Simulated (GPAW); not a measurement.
## S K ELNES/XANES of Na2S (Fm-3m) from DFT

How does the S K edge of Na2S (Fm-3m) move when the bonds are compressed or stretched?

Program: GPAW 26.7.0. Level of theory: X-ray absorption from dipole matrix elements to empty bands, plane-wave PAW PBE. Results are calculated unless marked as measured.

The database entry behind the starting cell differs from later determinations by our own check (about 0.15 % long), so it need not match the best structure at ambient conditions.

### Step 1. Set-up

The structure is cubic, space group Fm-3m (No. 225). Conventional cell: a = 6.547 Å, b = 6.547 Å, c = 6.547 Å, α = 90.00°, β = 90.00°, γ = 90.00°. Nearest to S lie 8 Na at 2.83 Å. Nearest to Na lie 4 S at 2.83 Å. Farther neighbours and most contacts between anions are not listed.

Structure file:

```cif
data_structure
_symmetry_space_group_name_H-M 'Fm-3m'
_symmetry_Int_Tables_number 225
_cell_length_a 6.5470
_cell_length_b 6.5470
_cell_length_c 6.5470
_cell_angle_alpha 90.000
_cell_angle_beta 90.000
_cell_angle_gamma 90.000
_cell_volume 280.63
loop_
_atom_site_label
_atom_site_type_symbol
_atom_site_symmetry_multiplicity
_atom_site_Wyckoff_symbol
_atom_site_fract_x
_atom_site_fract_y
_atom_site_fract_z
_atom_site_occupancy
S1 S 4 a 0.00000 0.00000 0.00000 1
Na1 Na 8 c 0.25000 0.25000 0.75000 1
```

### Step 2. The field without a hole

A plain self-consistent run shows whether there is a gap, which decides the set-up of the core-hole run.

File scf.py:

```python
import numpy as np
from ase import Atoms
from ase.parallel import parprint, paropen
from gpaw import GPAW, PW, FermiDirac, Mixer, MixerDif, setup_paths
from gpaw.test import gen
setup_paths.insert(0, '.')
gen('S', name='nch1s', xcname='PBE', corehole=(1, 0, 0), write_xml=True)
from gpaw.mpi import world
world.barrier()

atoms = Atoms('SNa2',
    cell=[[0, 3.2735, 3.2735],
     [3.2735, 0, 3.2735],
     [3.2735, 3.2735, 0]],
    scaled_positions=[[0, 0, 0],
     [0.75, 0.75, 0.75],
     [0.25, 0.25, 0.25]],
    pbc=True)
atoms.calc = calc = GPAW(legacy_gpaw=True, mode=PW(500), xc='PBE', setups={0: 'nch1s'},
    kpts={'size': (7, 7, 7), 'gamma': True}, occupations=FermiDirac(0.05),
    charge=0, mixer=Mixer(0.1, 5, 50), maxiter=150,
    convergence={'density': 0.0001}, txt='scf.txt')
energy = atoms.get_potential_energy() + calc.get_reference_energy()
ef = calc.get_fermi_level()
out = dict(energy=energy, fermi=ef, forces=atoms.get_forces().tolist())
parprint(f'all-electron energy {energy:.4f} eV, Fermi level {ef:.4f} eV')
ev = np.array([[calc.get_eigenvalues(k, s) for k in range(len(calc.get_ibz_k_points()))] for s in range(calc.get_number_of_spins())])
out['homo'], out['lumo'], out['counts'] = ev[ev < ef].max(), ev[ev > ef].min(), sorted(set((ev < ef).sum((0, 2)).tolist()))
out['filled'] = (ev[:, 0] < ef).sum(1).tolist()
import json
with paropen('out.json', 'w') as f:
    json.dump(out, f)
```

Launch:

```console
$ OMP_NUM_THREADS=1 mpirun -n 2 gpaw python scf.py
```

Numbers of over 12 decimals in the logs are rounded to 6 here.

What it wrote:

```text
Input parameters:
  convergence: {density: 0.0001}
  kpts: {gamma: True,
         size: (7, 7, 7)}
  maxiter: 150
  mixer: {backend: pulay,
          beta: 0.1,
          method: separate,
          nmaxold: 5,
          weight: 50}
  mode: {ecut: 500.0,
         name: pw}
  occupations: {fixmagmom: False,
                name: fermi-dirac,
                width: 0.05}
  setups: {0: nch1s}
  xc: PBE

Initialize ...

[... PAW data sets ...]

Reference energy: -19694.841194  # eV

Spin-paired calculation

[... convergence settings ...]
Symmetries present (total): 48
  [... symmetry matrices ...]

343 k-points: 7 x 7 x 7 Monkhorst-Pack grid
20 k-points in the irreducible part of the Brillouin zone
       k-points in crystal coordinates                weights
   0:     0.00000000    0.00000000    0.00000000          1/343
   1:     0.14285714    0.14285714    0.00000000          6/343
   2:     0.14285714    0.14285714    0.14285714          8/343
   3:     0.28571429    0.14285714    0.14285714         12/343
   4:     0.28571429    0.28571429    0.00000000          6/343
   5:     0.28571429    0.28571429    0.14285714         24/343
   6:     0.28571429    0.28571429    0.28571429          8/343
   7:     0.42857143   -0.28571429   -0.28571429         12/343
   8:     0.42857143    0.28571429   -0.42857143         48/343
   9:     0.42857143    0.28571429   -0.28571429         24/343
          ...
  19:     0.42857143    0.42857143    0.42857143          8/343

Wave functions: Plane wave expansion
  Cutoff energy: 500.000 eV
  Number of coefficients (min, max): 1760, 1807
  Pulay-stress correction: 0.000000 eV/Ang^3 (de/decut=0.000000)
  Using FFTW library
  Wavefunction extrapolation:
    Improved wavefunction reuse through dual PAW basis

Occupation numbers: Fermi-Dirac:
  width: 0.0500  # eV

Eigensolver
   Davidson(niter=2)

Densities:
  Coarse grid: 24*24*24 grid
  Fine grid: 48*48*48 grid
  Total Charge: 0.000000

Density mixing:
  Method: separate
  Backend: pulay
  Linear mixing parameter: 0.1
  old densities: 5
  Width of damping distribution: 1.1
  Damping of long wavelength oscillations: 50

[... Hamiltonian set-up ...]
Number of atoms: 3
Number of atomic orbitals: 18
Number of bands in calculation: 16
Number of valence electrons: 20
Bands to converge: occupied

... initialized

Initializing position-dependent things.

Density initialized from atomic densities
Creating initial wave functions:
  16 bands from LCAO basis set

                      Na

            Na

       S

Atomic positions and initial magnetic moments

Positions:
   0 S      0.000000    0.000000    0.000000    ( 0.0000,  0.0000,  0.0000)
   1 Na     4.910250    4.910250    4.910250    ( 0.0000,  0.0000,  0.0000)
   2 Na     1.636750    1.636750    1.636750    ( 0.0000,  0.0000,  0.0000)

Unit cell:
           periodic     x           y           z      points  spacing
  1. axis:    yes    0.000000    3.273500    3.273500    24     0.1575
  2. axis:    yes    3.273500    0.000000    3.273500    24     0.1575
  3. axis:    yes    3.273500    3.273500    0.000000    24     0.1575

  Lengths:   4.629428   4.629428   4.629428
  Angles:   60.000000  60.000000  60.000000

Effective grid spacing dv^(1/3) = 0.1718

iter:   1   -10.400918
iter:   2   -10.218536   -1.88  -1.14
iter:   3    -9.981600   -2.03  -1.21
iter:   4    -9.985557   -2.96  -1.48
iter:   5    -9.991234c  -3.46  -1.84
iter:   6    -9.991205c  -4.58  -2.84
iter:   7    -9.991269c  -5.02  -2.92
iter:   8    -9.991271c  -6.03  -3.41
iter:   9    -9.991256c  -5.27  -3.27
iter:  10    -9.991256c  -6.88  -4.35c
iter:  11    -9.991256c  -8.05c -4.64c

Converged after 11 iterations.

Dipole moment: (-0.000000, -0.000000, -0.000000) |e|*Ang

Energy contributions relative to reference atoms: (reference = -19694.841194)

Kinetic:        +12.319369
Potential:      -11.428665
External:        +0.000000
XC:             -10.876253
Entropy (-ST):   -0.000000
Local:           -0.005706
SIC:             +0.000000
--------------------------
Free energy:     -9.991256
Extrapolated:    -9.991256

Showing only first 2 kpts
 Kpt  Band  Eigenvalues  Occupancy
  0     8      0.26715    2.00000
  0     9      0.26715    2.00000
  0    10      2.75624    0.00000
  0    11      7.99325    0.00000

  1     8      0.17340    2.00000
  1     9      0.17340    2.00000
  1    10      3.52680    0.00000
  1    11      7.55726    0.00000

Fermi level: 1.34054

Gap: 2.489 eV
Transition (v -> c):
  (s=0, k=0, n=9, [0.00, 0.00, 0.00]) -> (s=0, k=0, n=10, [0.00, 0.00, 0.00])
No difference between direct/indirect transitions

Forces in eV/Ang:
  0 S    -0.00000   -0.00000    0.00000
  1 Na    0.00000    0.00000   -0.00000
  2 Na    0.00000   -0.00000   -0.00000
Scalar-relativistic atomic PBE calculation for S (Sulfur, Z=16)
Core hole in 1s state (1s occupation: 2.0)
450 radial gridpoints.
|------------------------------------------------|
|------------------------------------------------|
[... the atom generator's iteration count ...]

Energy contributions:
-------------------------
Kinetic:     +400.475044
XC:           -25.464799
Potential:   -774.020431
-------------------------
Total:       -399.010186

state      eigenvalue         ekin         rmax
-----------------------------------------------
1s^2.0 :   -88.400017   122.217219        0.063
2s^2.0 :    -7.779192    18.562705        0.388
2p^6.0 :    -5.751522    17.633089        0.326
3s^2.0 :    -0.634076     2.729428        1.412
3p^4.0 :    -0.257545     1.914451        1.605
-----------------------------------------------
(units: Bohr and Hartree)

Generating PAW setup
Kinetic energy of the core from tauc = 388.45302198035
Cutoffs:
rc(s)=1.840
rc(p)=1.850
rc(d)=1.700
rc(vbar)=1.720
rc(comp)=1.430
rc(nct)=1.850

Kinetic energy of the core states: 387.358382
Charge: 0.0
Core electrons: 10.0
Valence electrons: 6.0
Pseudo-core charge: 0.058697
Shape function alpha=4.890
Pseudo-electron charge 6.443685
state    eigenvalue         norm
--------------------------------
3s(2) :    -0.634076     1.192540
*s    :     0.365924
3p(4) :    -0.257545     0.999977
*p    :     0.742455
*d    :     0.000000
--------------------------------

Diagonalizing with gridspacing h=0.050

state   all-electron     PAW
-------------------------------
3s:      -0.634076    -0.634693
3p:      -0.257545    -0.257957
*d:                    0.042231
*f:                    0.074234
-------------------------------
all-electron energy -19704.8325 eV, Fermi level 1.3405 eV
```

It took 7.6 s on 2 MPI ranks of Arm Neoverse V1, shared host; peak memory 0.18 GiB; 15 s of CPU time.

The mesh shows a gap of 2.49 eV, so the hole is first treated in a charged cell, without the excited electron.

### Step 3. Supercell without a hole, the energy reference

The photon energy needs a difference of total energies, so the cell and mesh of the coming hole run are first run without a hole.

scf.py, as its differences from that of step 2:

```diff
@@ -10,12 +10,21 @@
 
-atoms = Atoms('SNa2',
-    cell=[[0, 3.2735, 3.2735],
-     [3.2735, 0, 3.2735],
-     [3.2735, 3.2735, 0]],
+atoms = Atoms('S4Na8',
+    cell=[[0, 0, 6.547],
+     [6.547, 0, 0],
+     [0, 6.547, 0]],
     scaled_positions=[[0, 0, 0],
+     [0, 0.5, 0.5],
+     [0.5, 0.5, 0],
+     [0.5, 0, 0.5],
      [0.75, 0.75, 0.75],
-     [0.25, 0.25, 0.25]],
+     [0.75, 0.25, 0.25],
+     [0.25, 0.25, 0.75],
+     [0.25, 0.75, 0.25],
+     [0.25, 0.25, 0.25],
+     [0.25, 0.75, 0.75],
+     [0.75, 0.75, 0.25],
+     [0.75, 0.25, 0.75]],
     pbc=True)
 atoms.calc = calc = GPAW(legacy_gpaw=True, mode=PW(500), xc='PBE', setups={0: 'nch1s'},
-    kpts={'size': (7, 7, 7), 'gamma': True}, occupations=FermiDirac(0.05),
+    kpts={'size': (3, 3, 3), 'gamma': True}, occupations=FermiDirac(0.02),
     charge=0, mixer=Mixer(0.1, 5, 50), maxiter=150,
```

What it wrote:

```text
Input parameters:
  convergence: {density: 0.0001}
  kpts: {gamma: True,
         size: (3, 3, 3)}
  maxiter: 150
  mixer: {backend: pulay,
          beta: 0.1,
          method: separate,
          nmaxold: 5,
          weight: 50}
  mode: {ecut: 500.0,
         name: pw}
  occupations: {fixmagmom: False,
                name: fermi-dirac,
                width: 0.02}
  setups: {0: nch1s}
  xc: PBE

Initialize ...

[...]
--------------------------------
3s(2) :    -0.634076     1.192540
*s    :     0.365924
3p(4) :    -0.257545     0.999977
*p    :     0.742455
*d    :     0.000000
--------------------------------

Diagonalizing with gridspacing h=0.050

state   all-electron     PAW
-------------------------------
3s:      -0.634076    -0.634693
3p:      -0.257545    -0.257957
*d:                    0.042231
*f:                    0.074234
-------------------------------
all-electron energy -78819.3292 eV, Fermi level 0.7105 eV
[key lines of the parts left out:]
Converged after 12 iterations.
Dipole moment: (0.000000, 0.000000, 0.000000) |e|*Ang
Free energy:    -39.965340
Fermi level: 0.71054
```

It took 20 s on 2 MPI ranks; peak memory 0.29 GiB; 40 s of CPU time.

Reference energy: -78819.329 eV with the cores included.

[end of part 1 of 3]

[Banner, clock and machine lines of the logs are left out without a mark of their own.]

[Logs are printed without paths, hosts, clocks, repeated set-up lines and the standing remarks that a program may print on its own settings, such as how far it seeks lower states.]

[Hosts, paths, dates, database ids (printed as entryN), source tags and the programs' standing remarks are cut or masked in the printed files.]

[Lists of maxima count a maximum above −3 eV only where it reaches 4 % of the highest in the window and stands out from its surroundings by 2 % of it (1.5 % where it reaches 55 %); shoulders and weaker maxima are passed over, and of the rest the first, up to two pre-edge ones and the few strongest are named.]
